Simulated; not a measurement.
### Molecular dynamics of amorphous polyisobutylene (as short chains C10H22) at 400 K (64 atoms)

The cell holds 64 atoms: 20 C and 44 H. Its edges and angles: a = 8.318 Å, b = 8.318 Å, c = 8.318 Å, α = 90.0°, β = 90.0°, γ = 90.0°. 2 polyisobutylene chains of 2 units placed at random, at 0.821 g/cm^3; overlaps pushed apart, then 20 ps at 800 K with MMFF94 bonds, angles, torsions, charges and radii (Halgren, J. Comput. Chem. 17, 490 (1996)) in harmonic and 12-6 forms; charges of ions scaled by 0.8. Snapshot after 30 ps at 400 K and fixed volume.

| Property | Result |
| --- | --- |
| method | Kohn-Sham DFT, PBE+D4, PAW (set soft_2), plane waves |
| program | unnamed code |
| settings of one run | cutoff 420 eV, 1×1×1 k-mesh, Fermi-Dirac occupations, smearing width 0.05 eV |
| cost | 3 runs, 35 min in all on 4 threads of Arm Neoverse V1, shared host (the runs of this entry) |
| notes | One k-point samples the zone, so gaps and level spacings can miss the band edges. The program’s warnings: xc potential rough in thin density. Between filled and empty levels lie 5.14 eV (at Γ alone); a semilocal functional tends to put such gaps too low. In a disordered cell it changes from sample to sample, and tail or defect levels can set it. The pressure of -2.2 GPa is that of one thermal frame at a volume set beforehand, without the kinetic term and with the strain of bonds inside molecules. |
| mean temperature, second half | 352 K |
| temperature swing, second half | 27.76 K |
| slope of the conserved energy against time, by least squares | -0.2153 meV/atom/ps |
| free energy per atom | -89.5074 eV/atom |
| pressure | -2.155 GPa |
| r.m.s. force component | 0.8559 eV/Å |
| spacing of highest filled and lowest empty level | 5.144 eV |
| wall time of the 3 DFT runs | 35 min |

Over the second half of 400 fs the temperature averages 352 K with swings of 28 K r.m.s. The conserved energy stays within 0.22 meV/atom, peak to peak. The run spans 0.40 ps, too short for its means to be equilibrium values.

[Hosts, paths, dates, database ids (printed as entryN), source tags and the programs' standing remarks are cut or masked in the printed files.]

[The MMFF94 radii named for the starting cell were scaled by 0.96; in molecules described by MMFF94, hydrogen bound to N, O or S took a small fixed 12-6 site in their place.]
